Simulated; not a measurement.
**Charge state +1 of V_Mg in MgSc2S4 (Fd-3m)**

How does the lattice of MgSc2S4 (Fd-3m) respond to V_Mg at charge +1, and which states lie at the filling edge? The model is a cell of 56 host atoms with 1 Mg taken out.

Method: plane-wave PAW DFT, PBEsol; relaxation and single points of a defect supercell at fixed charge in a uniform background.

## 1. The starting structure

The cell holds 55 atoms: 7 Mg, 16 Sc and 32 S. Its edges and angles: a = 10.581 Å, b = 10.581 Å, c = 10.581 Å, α = 90.0°, β = 90.0°, γ = 90.0°. It derives from MgSc2S4 (space group Fd-3m). Nearest the centre at fractional (0.250, 0.750, 0.750): S25 at 2.44 Å, S41 at 2.44 Å, S37 at 2.44 Å, S53 at 2.44 Å, Sc20 at 4.39 Å, Sc11 at 4.39 Å, Sc17 at 4.39 Å, Sc12 at 4.39 Å. The cell carries charge +1.

The host's dielectric constants go in as inputs: 6.61 for the electrons alone, 15.67 with the ions, from a response run on this crystal (DFPT, PBEsol) at that run's own cell.

The cell's shortest repeat is 10.6 Å.

The total moment is held at 3 μB.

## 2. Relaxing the atoms, PBEsol

Random displacements of about 0.05 Å break the site symmetry at the start, so that the relaxation can reach a distorted minimum if there is one. Forces are taken at one point at (¼, ¼, ¼). The cell holds 1 electron fewer than the neutral one, with a uniform background that keeps it neutral on the whole. The moment is locked at 3 μB to get this spin state; other moments, where tried, are runs of their own.

qp1_M3.relax/input.yaml reads:

```yaml
crystal:
  lattice:
    - [10.58071308, 0.0, 0.0]
    - [0.0, 10.58071308, 0.0]
    - [0.0, 0.0, 10.58071308]
  atoms:
    - { symbol: Mg, position: [0.0, 0.0, 0.0] }
    - { symbol: Mg, position: [0.0, 0.5, 0.5] }
    - { symbol: Mg, position: [0.5, 0.0, 0.5] }
    - { symbol: Mg, position: [0.5, 0.5, 0.0] }
    - { symbol: Mg, position: [0.25, 0.25, 0.25] }
    - { symbol: Mg, position: [0.75, 0.25, 0.75] }
    - { symbol: Mg, position: [0.75, 0.75, 0.25] }
    - { symbol: Sc, position: [0.125, 0.125, 0.625] }
    - { symbol: Sc, position: [0.125, 0.625, 0.125] }
    - { symbol: Sc, position: [0.625, 0.125, 0.125] }
    - { symbol: Sc, position: [0.625, 0.625, 0.625] }
    - { symbol: Sc, position: [0.375, 0.375, 0.625] }
    - { symbol: Sc, position: [0.375, 0.875, 0.125] }
    - { symbol: Sc, position: [0.875, 0.375, 0.125] }
    - { symbol: Sc, position: [0.875, 0.875, 0.625] }
    - { symbol: Sc, position: [0.375, 0.125, 0.875] }
    - { symbol: Sc, position: [0.375, 0.625, 0.375] }
    - { symbol: Sc, position: [0.875, 0.125, 0.375] }
    - { symbol: Sc, position: [0.875, 0.625, 0.875] }
    - { symbol: Sc, position: [0.125, 0.375, 0.875] }
    - { symbol: Sc, position: [0.125, 0.875, 0.375] }
    - { symbol: Sc, position: [0.625, 0.375, 0.375] }
    - { symbol: Sc, position: [0.625, 0.875, 0.875] }
    - { symbol: S, position: [0.38308278, 0.11691722, 0.11691722] }
    - { symbol: S, position: [0.38308278, 0.61691722, 0.61691722] }
    - { symbol: S, position: [0.88308278, 0.11691722, 0.61691722] }
    - { symbol: S, position: [0.88308278, 0.61691722, 0.11691722] }
    - { symbol: S, position: [0.36691722, 0.36691722, 0.86691722] }
    - { symbol: S, position: [0.36691722, 0.86691722, 0.36691722] }
    - { symbol: S, position: [0.86691722, 0.36691722, 0.36691722] }
    - { symbol: S, position: [0.86691722, 0.86691722, 0.86691722] }
    - { symbol: S, position: [0.36691722, 0.13308278, 0.63308278] }
    - { symbol: S, position: [0.36691722, 0.63308278, 0.13308278] }
    - { symbol: S, position: [0.86691722, 0.13308278, 0.13308278] }
    - { symbol: S, position: [0.86691722, 0.63308278, 0.63308278] }
    - { symbol: S, position: [0.11691722, 0.11691722, 0.38308278] }
    - { symbol: S, position: [0.11691722, 0.61691722, 0.88308278] }
    - { symbol: S, position: [0.61691722, 0.11691722, 0.88308278] }
    - { symbol: S, position: [0.61691722, 0.61691722, 0.38308278] }
    - { symbol: S, position: [0.38308278, 0.38308278, 0.38308278] }
    - { symbol: S, position: [0.38308278, 0.88308278, 0.88308278] }
    - { symbol: S, position: [0.88308278, 0.38308278, 0.88308278] }
    - { symbol: S, position: [0.88308278, 0.88308278, 0.38308278] }
    - { symbol: S, position: [0.13308278, 0.36691722, 0.63308278] }
    - { symbol: S, position: [0.13308278, 0.86691722, 0.13308278] }
    - { symbol: S, position: [0.63308278, 0.36691722, 0.13308278] }
    - { symbol: S, position: [0.63308278, 0.86691722, 0.63308278] }
    - { symbol: S, position: [0.13308278, 0.13308278, 0.86691722] }
    - { symbol: S, position: [0.13308278, 0.63308278, 0.36691722] }
    - { symbol: S, position: [0.63308278, 0.13308278, 0.36691722] }
    - { symbol: S, position: [0.63308278, 0.63308278, 0.86691722] }
    - { symbol: S, position: [0.11691722, 0.38308278, 0.11691722] }
    - { symbol: S, position: [0.11691722, 0.88308278, 0.61691722] }
    - { symbol: S, position: [0.61691722, 0.38308278, 0.61691722] }
    - { symbol: S, position: [0.61691722, 0.88308278, 0.11691722] }
  host:
    repeats: [1, 1, 1]
    atoms:
      - { symbol: Mg, position: [0.0, 0.0, 0.0] }
      - { symbol: Mg, position: [0.0, 0.5, 0.5] }
      # ... 54 more atoms of the perfect host
total_charge: 1
basis:
  ecutwfc: 420
  xc_grid: 2
hamiltonian:
  xc: pbesol
kpoints:
  mp_grid: { grid: [1, 1, 1], shift: [0.25, 0.25, 0.25] }
magnetization:
  spin_polarized: true
  initial_magnetization: 3
  spin_locking: { lock_magnetization: hard }
scf:
  occupations: { method: fixed }
  max_iter: 80
output:
  forces: true
  charged_corrections:
    epsilon: 6.61
    static_epsilon: 15.67
    defect_position: [0.25, 0.75, 0.75]
relax:
  f_tol: 0.02
  max_steps: 80
  random_displacement: { amplitude: 0.05, seed: 8260 }
checkpoint:
  write: "../qp1_M3.relax.run"
  compress: false
  write_wavefunctions: true
  write_every: 100000
```

Launch:

```console
$ dft run input.yaml --threads 4 --pin off --max-ram 14131MiB --backend cpu --events-out ev --progress --plain --runs-dir out
```

Numbers of over 12 decimals in the logs are rounded to 6 here.

Log:

```text
[... repeated set-up lines and file paths are left out, and long positions are rounded to six places ...]
Engine: dft, aarch64-unknown-linux-gnu
Pseudopotentials: kind: paw
Pseudopotential: Mg, paw, valence charge 10, recommended cutoff 420 eV (normal), Mg.paw
Pseudopotential: Sc, paw, valence charge 11, recommended cutoff 420 eV (normal), Sc.paw
Pseudopotential: S, paw, valence charge 6, recommended cutoff 420 eV (normal), S.paw
Functional definition: PBEsol
  exchange = pbesol_x
  correlation = pbesol_c
Crystal: 55 atoms, lattice volume = 1184.527 Å³
Basis set: ecut = 420 eV, 23031 PW (Γ), exchange–correlation on 144×144×144 points (8 copies of the dense FFT grid, shifted against one another)
Bands: 275, of which v1, the nominal top of the filled ones, is band 219 counted from 1 (218 counted from 0)
Symmetry: 1 space group operations
k-points: 1
Non-local potential: Mg, projectors of the file, l = 0: 3, l = 1: 2, l = 2: 1
Non-local potential: Sc, projectors of the file, l = 0: 3, l = 1: 2, l = 2: 3, l = 3: 1
Non-local potential: S, projectors of the file, l = 0: 2, l = 1: 2, l = 2: 2
PAW form: soft (Blöchl's): semilocal exchange-correlation on the pseudo side does not see the compensation charge
PAW frozen core: Mg, regenerated for the run's functional, and the local potential with it (the file was generated under x = pbe(κ = 0.804, μ = 0.219515), c = pbe(β = 0.066725))
PAW frozen core: Sc, regenerated for the run's functional, and the local potential with it (the file was generated under x = pbe(κ = 0.804, μ = 0.219515), c = pbe(β = 0.066725))
PAW frozen core: S, regenerated for the run's functional, and the local potential with it (the file was generated under x = pbe(κ = 0.804, μ = 0.219515), c = pbe(β = 0.066725))
PAW one-centre angular grid: Mg, 110 points (default); XC on 64 Gauss nodes
PAW one-centre angular grid: Sc, 590 points (default); XC on 64 Gauss nodes
PAW one-centre angular grid: S, 110 points (default); XC on 64 Gauss nodes
Initial density: superposition of atomic densities (chi_scale 0.1, normalization cell, long waves kept (reshape's long-wave potential 0.19 eV rms))
Starting moments: Σ|m| = 3 μB on 55 of 55 sites
Initial wavefunctions: pseudopotential atomic-orbital guess
Functional: x = pbesol(κ = 0.804, μ = 0.123457), c = pbesol(β = 0.046)
SCF iter   1: F=—  HF=-75595.340377 eV  |F-HF|=—  |Δ(HF+E_count)|=         —  Δρ=2.42e-2 (↑2.05e-2 ↓2.42e-2)  dr2=5.83e1  dr2_m=1.57e-1  M=3.000 μB ∫|m|=3.013 μB  β_m=0.30  ethr=3.10e-3  ⟨swp⟩=3.0  Hψ=1672  notcnv=0  defer=98
preconditioner: auto → Resta (q_TF=auto, 2.311 Å⁻¹)  ε∞=7.3  [insulator: Δε(μ)=0.019 eV  Ē_g=6.837 eV  n_scr=250 (ndim 8)  ℏωp=17.2 eV  f_vac=0.003  ε∞_Penn≈7.3]
spin=Collinear: Resta preconditioning applied to the charge; magnetization (m = ρ↑ − ρ↓) channel mixes plain (no charge-response kernel on spin).
SCF iter   2: F=—  HF=-75588.021577 eV  |F-HF|=—  |Δ(HF+E_count)|=    7.32e0  Δρ=1.40e-2 (↑1.24e-2 ↓1.40e-2)  dr2=1.78e1  dr2_m=7.42e-2  M=3.000 μB ∫|m|=3.022 μB  β_m=0.46  ethr=3.10e-3  ⟨swp⟩=3.0  Hψ=782  notcnv=0  defer=107
SCF iter   3: F=—  HF=-75584.859854 eV  |F-HF|=—  |Δ(HF+E_count)|=    3.16e0  Δρ=5.55e-3 (↑5.30e-3 ↓5.55e-3)  dr2=2.73e0  dr2_m=1.20e-2  M=3.000 μB ∫|m|=3.081 μB  β_m=0.58  ethr=3.10e-3  ⟨swp⟩=2.5  Hψ=648  notcnv=0  defer=107
SCF iter   4: F=—  HF=-75584.488914 eV  |F-HF|=—  |Δ(HF+E_count)|=   3.71e-1  Δρ=1.94e-3 (↑1.63e-3 ↓1.94e-3)  dr2=2.16e-1  dr2_m=2.78e-3  M=3.000 μB ∫|m|=3.172 μB  β_m=0.72  ethr=6.24e-4  ⟨swp⟩=2.5  Hψ=646  notcnv=0  defer=107
SCF iter   5: F=—  HF=-75584.522387 eV  |F-HF|=—  |Δ(HF+E_count)|=   3.35e-2  Δρ=1.69e-3 (↑6.96e-4 ↓1.69e-3)  dr2=1.08e-1  dr2_m=5.70e-3  M=3.000 μB ∫|m|=3.187 μB  β_m=0.68  ethr=4.93e-5  ⟨swp⟩=2.0  Hψ=718  notcnv=0  defer=109
SCF iter   6: F=—  HF=-75584.535642 eV  |F-HF|=—  |Δ(HF+E_count)|=   1.33e-2  Δρ=8.78e-4 (↑3.37e-4 ↓8.78e-4)  dr2=2.75e-2  dr2_m=1.63e-3  M=3.000 μB ∫|m|=3.193 μB  β_m=0.66  ethr=2.48e-5  ⟨swp⟩=2.0  Hψ=649  notcnv=0  defer=109
SCF iter   7: F=—  HF=-75584.540051 eV  |F-HF|=—  |Δ(HF+E_count)|=   4.41e-3  Δρ=3.32e-4 (↑2.09e-4 ↓3.32e-4)  dr2=5.11e-3  dr2_m=1.69e-4  M=3.000 μB ∫|m|=3.192 μB  β_m=0.72  ethr=6.29e-6  ⟨swp⟩=2.0  Hψ=579  notcnv=0  defer=109
SCF iter   8: F=—  HF=-75584.544431 eV  |F-HF|=—  |Δ(HF+E_count)|=   4.38e-3  Δρ=2.42e-4 (↑9.23e-5 ↓2.42e-4)  dr2=2.04e-3  dr2_m=1.23e-4  M=3.000 μB ∫|m|=3.190 μB  β_m=0.63  ethr=1.17e-6  ⟨swp⟩=2.0  Hψ=747  notcnv=0  defer=108
SCF iter   9: F=—  HF=-75584.544881 eV  |F-HF|=—  |Δ(HF+E_count)|=   4.50e-4  Δρ=6.24e-5 (↑4.01e-5 ↓6.24e-5)  dr2=1.48e-4  dr2_m=6.21e-6  M=3.000 μB ∫|m|=3.189 μB  β_m=0.68  ethr=4.68e-7  ⟨swp⟩=2.0  Hψ=644  notcnv=0  defer=108
SCF iter  10: F=—  HF=-75584.545017 eV  |F-HF|=—  |Δ(HF+E_count)|=   1.36e-4  Δρ=2.64e-5 (↑2.01e-5 ↓2.64e-5)  dr2=3.03e-5  dr2_m=7.09e-7  M=3.000 μB ∫|m|=3.189 μB  β_m=0.78  ethr=3.38e-8  ⟨swp⟩=2.0  Hψ=646  notcnv=0  defer=109
SCF iter  11: F=—  HF=-75584.545052 eV  |F-HF|=—  |Δ(HF+E_count)|=   3.48e-5  Δρ=1.34e-5 (↑9.31e-6 ↓1.34e-5)  dr2=8.49e-6  dr2_m=2.04e-7  M=3.000 μB ∫|m|=3.188 μB  β_m=0.80  ethr=2.29e-9  ⟨swp⟩=4.0  Hψ=1353  notcnv=0
SCF iter  12: F=-75584.545059 eV  HF=-75584.545059 eV  |F-HF|=3.91e-7  |Δ(HF+E_count)|=   7.23e-6  Δρ=3.39e-6 (↑2.56e-6 ↓3.39e-6)  dr2=6.37e-7  dr2_m=1.52e-8  M=3.000 μB ∫|m|=3.188 μB  ethr=1.94e-9  ⟨swp⟩=3.0  Hψ=1248  notcnv=0
SCF 1 converged in 12 iterations: F = -75584.545059 eV  dr2 = 6.37e-7
  greatest PAW one-centre occupation: 1.000 electrons in one spin orbital (limit 2), on the Mg atom at site 1 (counted from 0), in its partial waves of l = 0
relax step   1: F+E_penalty+E_count = -75584.54505938 eV  Δ(F+E_penalty+E_count) = +0.000e0 eV  max|allowed force component| = 6.154e-1 eV/Å  Δτ_max = 0.0000 Å  (12 SCF iters, dr2 threshold 1.00e-5 eV, accepted)
[... the SCF cycles and remarks between the steps are left out from here to the last step ...]
relax step   2: F+E_penalty+E_count = -75585.12177974 eV  Δ(F+E_penalty+E_count) = -5.767e-1 eV  max|allowed force component| = 2.393e-1 eV/Å  Δτ_max = 0.1094 Å  (8 SCF iters, dr2 threshold 2.37e-5 eV, accepted)
relax step   3: F+E_penalty+E_count = -75585.19745893 eV  Δ(F+E_penalty+E_count) = -7.568e-2 eV  max|allowed force component| = 8.098e-2 eV/Å  Δτ_max = 0.0392 Å  (8 SCF iters, dr2 threshold 3.58e-6 eV, accepted)
relax step   4: F+E_penalty+E_count = -75585.20654395 eV  Δ(F+E_penalty+E_count) = -9.085e-3 eV  max|allowed force component| = 3.168e-2 eV/Å  Δτ_max = 0.0261 Å  (8 SCF iters, dr2 threshold 7.51e-7 eV, accepted)
SCF iter   1: F=—  HF=-75585.207116 eV  |F-HF|=—  |Δ(HF+E_count)|=         —  Δρ=2.06e-4 (↑1.44e-4 ↓2.06e-4)  dr2=1.54e-3  dr2_m=4.01e-5  M=3.000 μB ∫|m|=3.194 μB  β_m=0.30  ethr=2.66e-6  ⟨swp⟩=4.5  Hψ=1015  notcnv=0  defer=108
SCF iter   2: F=—  HF=-75585.206957 eV  |F-HF|=—  |Δ(HF+E_count)|=   1.59e-4  Δρ=1.30e-4 (↑1.02e-4 ↓1.30e-4)  dr2=5.47e-4  dr2_m=9.96e-6  M=3.000 μB ∫|m|=3.194 μB  β_m=0.51  ethr=3.51e-7  ⟨swp⟩=1.0  Hψ=588  notcnv=0  defer=107
SCF iter   3: F=—  HF=-75585.206878 eV  |F-HF|=—  |Δ(HF+E_count)|=   7.85e-5  Δρ=8.09e-5 (↑3.24e-5 ↓8.09e-5)  dr2=1.65e-4  dr2_m=1.37e-5  M=3.000 μB ∫|m|=3.194 μB  β_m=0.47  ethr=1.25e-7  ⟨swp⟩=2.0  Hψ=828  notcnv=0  defer=98
SCF iter   4: F=—  HF=-75585.206878 eV  |F-HF|=—  |Δ(HF+E_count)|=   8.56e-7  Δρ=2.03e-5 (↑1.47e-5 ↓2.03e-5)  dr2=1.25e-5  dr2_m=4.87e-7  M=3.000 μB ∫|m|=3.194 μB  β_m=0.53  ethr=3.77e-8  ⟨swp⟩=1.5  Hψ=552  notcnv=0  defer=98
SCF iter   5: F=—  HF=-75585.207787 eV  |F-HF|=—  |Δ(HF+E_count)|=   9.09e-4  Δρ=5.90e-6 (↑5.39e-6 ↓5.90e-6)  dr2=1.75e-6  dr2_m=2.83e-8  M=3.000 μB ∫|m|=3.194 μB  β_m=0.68  ethr=2.86e-9  ⟨swp⟩=2.5  Hψ=877  notcnv=0  defer=98
SCF iter   6: F=—  HF=-75585.207788 eV  |F-HF|=—  |Δ(HF+E_count)|=   6.52e-7  Δρ=2.09e-6 (↑1.69e-6 ↓2.09e-6)  dr2=3.31e-7  dr2_m=3.05e-9  M=3.000 μB ∫|m|=3.194 μB  β_m=0.72  ethr=3.99e-10  ⟨swp⟩=2.0  Hψ=836  notcnv=0  defer=98
iter 7 did not close the SCF: its close was put off for a magnetic moment that had not settled (scf_convergence_deferred on its scf_iter line)
SCF iter   7: F=-75585.207788 eV  HF=-75585.207788 eV  |F-HF|=1.20e-8  |Δ(HF+E_count)|=   9.85e-8  Δρ=8.28e-7 (↑6.69e-7 ↓8.28e-7)  dr2=5.85e-8  dr2_m=4.76e-10  M=3.000 μB ∫|m|=3.194 μB  β_m=0.84  ethr=2.29e-11  ⟨swp⟩=3.0  Hψ=1423  notcnv=0
SCF iter   8: F=-75585.207788 eV  HF=-75585.207788 eV  |F-HF|=3.87e-9  |Δ(HF+E_count)|=   3.03e-8  Δρ=4.32e-7 (↑2.69e-7 ↓4.32e-7)  dr2=1.36e-8  dr2_m=2.31e-10  M=3.000 μB ∫|m|=3.194 μB  ethr=1.34e-11  ⟨swp⟩=2.0  Hψ=1389  notcnv=0
SCF 5 converged in 8 iterations: F = -75585.207788 eV  dr2 = 1.36e-8
relax step   5: F+E_penalty+E_count = -75585.20778784 eV  Δ(F+E_penalty+E_count) = -1.244e-3 eV  max|allowed force component| = 1.065e-2 eV/Å  Δτ_max = 0.0065 Å  (8 SCF iters, accepted)
NSCF: frozen V_eff on 1 k-points
the band table was solved once a step of the walk had ended and its energy, with any forces and stress, was formed, with the checks that follow a solve (2400 applications of the Hamiltonian). They found nothing against the state; [...]
SCF converged after 8 iterations
Stability checked in part: among states of this total moment the steps that led to this state did not find it unstable. No probe was made; neither looks for a lower state of another moment (fixed_total_moment; see scf.lower_state_search)
Magnetization: 3.0000 μB (220.0000 up, 217.0000 down)
Absolute magnetization: 3.2025 μB (∫|ρ↑−ρ↓|, with the PAW one-centre terms)
Spin contamination: 0.0034 ħ² per cell (⟨S²⟩ above its minimum at these occupations)
Per-site moments (μB) at R_I (Å): [(0.00182345, 1.004587), (0.00235665, 1.004927), (0.00196044, 1.004970), [... 52 left out ...]
Free energy (F): -75585.207788 eV
Harris-Foulkes:  -75585.207788 eV  (|F-HF|=3.87e-9)
Internal energy: -75585.207788 eV  (E = F + TS)
E sigma→0 (E₀):  -75585.207788 eV
Fermi energy:    5.486537 (↑ 5.548432, ↓ 5.412064) eV
--- Per-component energies (eV) ---
  E_band       = -5573.239899
  E_kinetic    = 8141.404260
  E_local      = -32696.123663  (includes V_loc(G=0)·N_el)
  E_nonlocal   = 2878.411207
  E_hartree    = 11710.508176
  E_xc         = -4952.326057
  E_vxc        = -5142.147308  (∫ρ·V_xc dr)
  E_paw        = -35558.752226  (= ΣΔE_a)
  E_vpaw       = -2175.802796  (= ΣTr[D̂ρ^β])
  E_aug_tail   = 0.000197  (compensation charges beyond the density's cutoff)
  E_ewald      = -25112.788496
  E_core_change = 4.458814  (= ΣΔE_core)
  E_smearing   = -0.000000  (= −TS)
  E_closure    = 0.000000  (closes the sum)
  E_deformation_potential = 13.295439  (in the stress; not in F)
  Σ components = -75585.207788   (vs F -75585.207788, Δ=0.00e0)
--- Forces (eV/Å), atoms counted from 1 ---
  atom   1  Mg     0.00053967    -0.00150718    -0.00209621
  atom   2  Mg     0.00011473     0.00226275     0.00102941
  [... 5 atoms left out ...]
  atom   8  Sc    -0.00388806     0.00193510    -0.00410269
  [... 3 atoms left out ...]
  atom  12  Sc    -0.00142401    -0.00107321    -0.00260845
  atom  13  Sc    -0.00171817     0.00243178     0.00266529
  [... 1 atom left out ...]
  atom  15  Sc    -0.00380696     0.00404963    -0.00578265
  [... 3 atoms left out ...]
  atom  19  Sc    -0.01065189    -0.00232627     0.00469824
  atom  20  Sc    -0.00157412     0.00394631     0.00057087
  [... 4 atoms left out ...]
  atom  25  S     -0.00158753    -0.00062487    -0.00405881
  [... 11 atoms left out ...]
  atom  37  S      0.00263984    -0.00299815     0.00081530
  [... 3 atoms left out ...]
  atom  41  S      0.00016710     0.00409654    -0.00084204
  [... 11 atoms left out ...]
  atom  53  S      0.00175781    -0.00156841     0.00405070
  [... 2 atoms left out ...]
  max |Σ_I F_I| component: 1.40e-5 eV/Å
--- Charged-cell corrections in eV (Makov–Payne, q = +1.000 e, ε = 15.670) ---
  F (periodic)     = -75585.207788  (uncorrected; the corrections below are reported, never added to it)
  E_corr1          = +0.123209  (monopole, q²α_M/2εL)
  F Makov-Payne    = -75585.084579  (F + E_corr1; no measured alignment; for a localised charge, not one spread in a band: unchecked)
  no potential alignment in this run, which stands beside a crystal: run the host's input off dft write-host-input, and read the two finished runs by dft place-levels (neither reads a slab, a wire or a sheet, whose cell leaves a vacuum)
--- Band table (eV) ---
  k-point 0 ↑: bands = ["-68.7035", "-68.6955", "-68.6904", "-68.6835", [... 267 left out ...] "9.8334", "9.8406", "9.8945", "9.9548"]
  k-point 0 ↓: bands = ["-68.7026", "-68.6947", "-68.6897", "-68.6830", [... 267 left out ...] "9.8471", "9.8527", "9.9044", "9.9676"]
--- Relaxed structure (5 steps of the walk, 5 accepted, 0 SCFs on fresh bases) ---
  F+E_penalty+E_count = -75585.20778784 eV   max|allowed force component| = 1.065e-2 eV/Å
  atoms:
    - { symbol: Mg, position: [0.001130, -0.001361, -0.001076] }
    - { symbol: Mg, position: [0.002465, 0.503159, 0.502339] }
    [... 5 atoms left out ...]
    - { symbol: Sc, position: [0.124834, 0.119931, 0.625053] }
    [... 3 atoms left out ...]
    - { symbol: Sc, position: [0.373724, 0.377269, 0.625470] }
    - { symbol: Sc, position: [0.375007, 0.874033, 0.118274] }
    [... 1 atom left out ...]
    - { symbol: Sc, position: [0.879405, 0.875125, 0.624615] }
    [... 3 atoms left out ...]
    - { symbol: Sc, position: [0.878441, 0.625683, 0.874160] }
    - { symbol: Sc, position: [0.125803, 0.376924, 0.873748] }
    [... 4 atoms left out ...]
    - { symbol: S, position: [0.383050, 0.614833, 0.616329] }
    [... 11 atoms left out ...]
    - { symbol: S, position: [0.115688, 0.614659, 0.883417] }
    [... 3 atoms left out ...]
    - { symbol: S, position: [0.380794, 0.881161, 0.880886] }
    [... 11 atoms left out ...]
    - { symbol: S, position: [0.116175, 0.882663, 0.616516] }
    [... 2 atoms left out ...]
```

Elapsed: 2.5 min, on 4 threads of Arm Neoverse V2, shared host; peak memory 3.4 GiB; 9.9 min of CPU time.

Step by step:

```
step  energy less that of the first step (eV)  largest force component (eV/Å)
   1                                   0.0000                          0.6154
   2                                  -0.5767                          0.2393
   3                                  -0.6524                          0.0810
   4                                  -0.6615                          0.0317
   5                                  -0.6627                          0.0107
```

The atoms that moved most (Å, from the sites as typed, ahead of the random displacement, the mean shift of all atoms taken out):

```
atom      dx      dy      dz  length
Sc13   0.003  -0.008  -0.069   0.070
Sc23  -0.068  -0.011   0.004   0.069
Sc16  -0.006  -0.061  -0.003   0.062
Sc21  -0.003   0.007   0.053   0.054
 Mg2   0.029   0.035   0.027   0.053
 Sc8   0.001  -0.052   0.002   0.052
Sc15   0.050   0.003  -0.002   0.050
Sc17  -0.002   0.010   0.045   0.047
```

The largest force component ends at 0.0107 eV/Å, within the tolerance of 0.02 eV/Å. The energy fell by 0.66 eV, counted from the randomly displaced start.

Neighbours of the ideal centre at the end:

```
atom  distance (Å)
 S41         2.400
 S53         2.443
 S25         2.455
 S37         2.462
Sc23         4.318
Sc13         4.319
Sc16         4.325
 Sc8         4.338
Sc11         4.340
Sc17         4.343
 Sc9         4.343
Sc21         4.344
Sc15         4.346
Sc19         4.349
Sc12         4.359
Sc20         4.362
```

[end of part 1 of 2]

[Logs are printed without paths, hosts, clocks, repeated set-up lines and the standing remarks that a program may print on its own settings, such as how far it seeks lower states.]

[Hosts, paths, dates, database ids (printed as entryN), source tags and the programs' standing remarks are cut or masked in the printed files.]

[A defect's name tells the site on which it was built; relaxed atoms can leave that site.]

[For some hosts the program warned that the k-mesh of the response run may be too coarse for force constants and the static dielectric constant; such warnings are not shown here.]
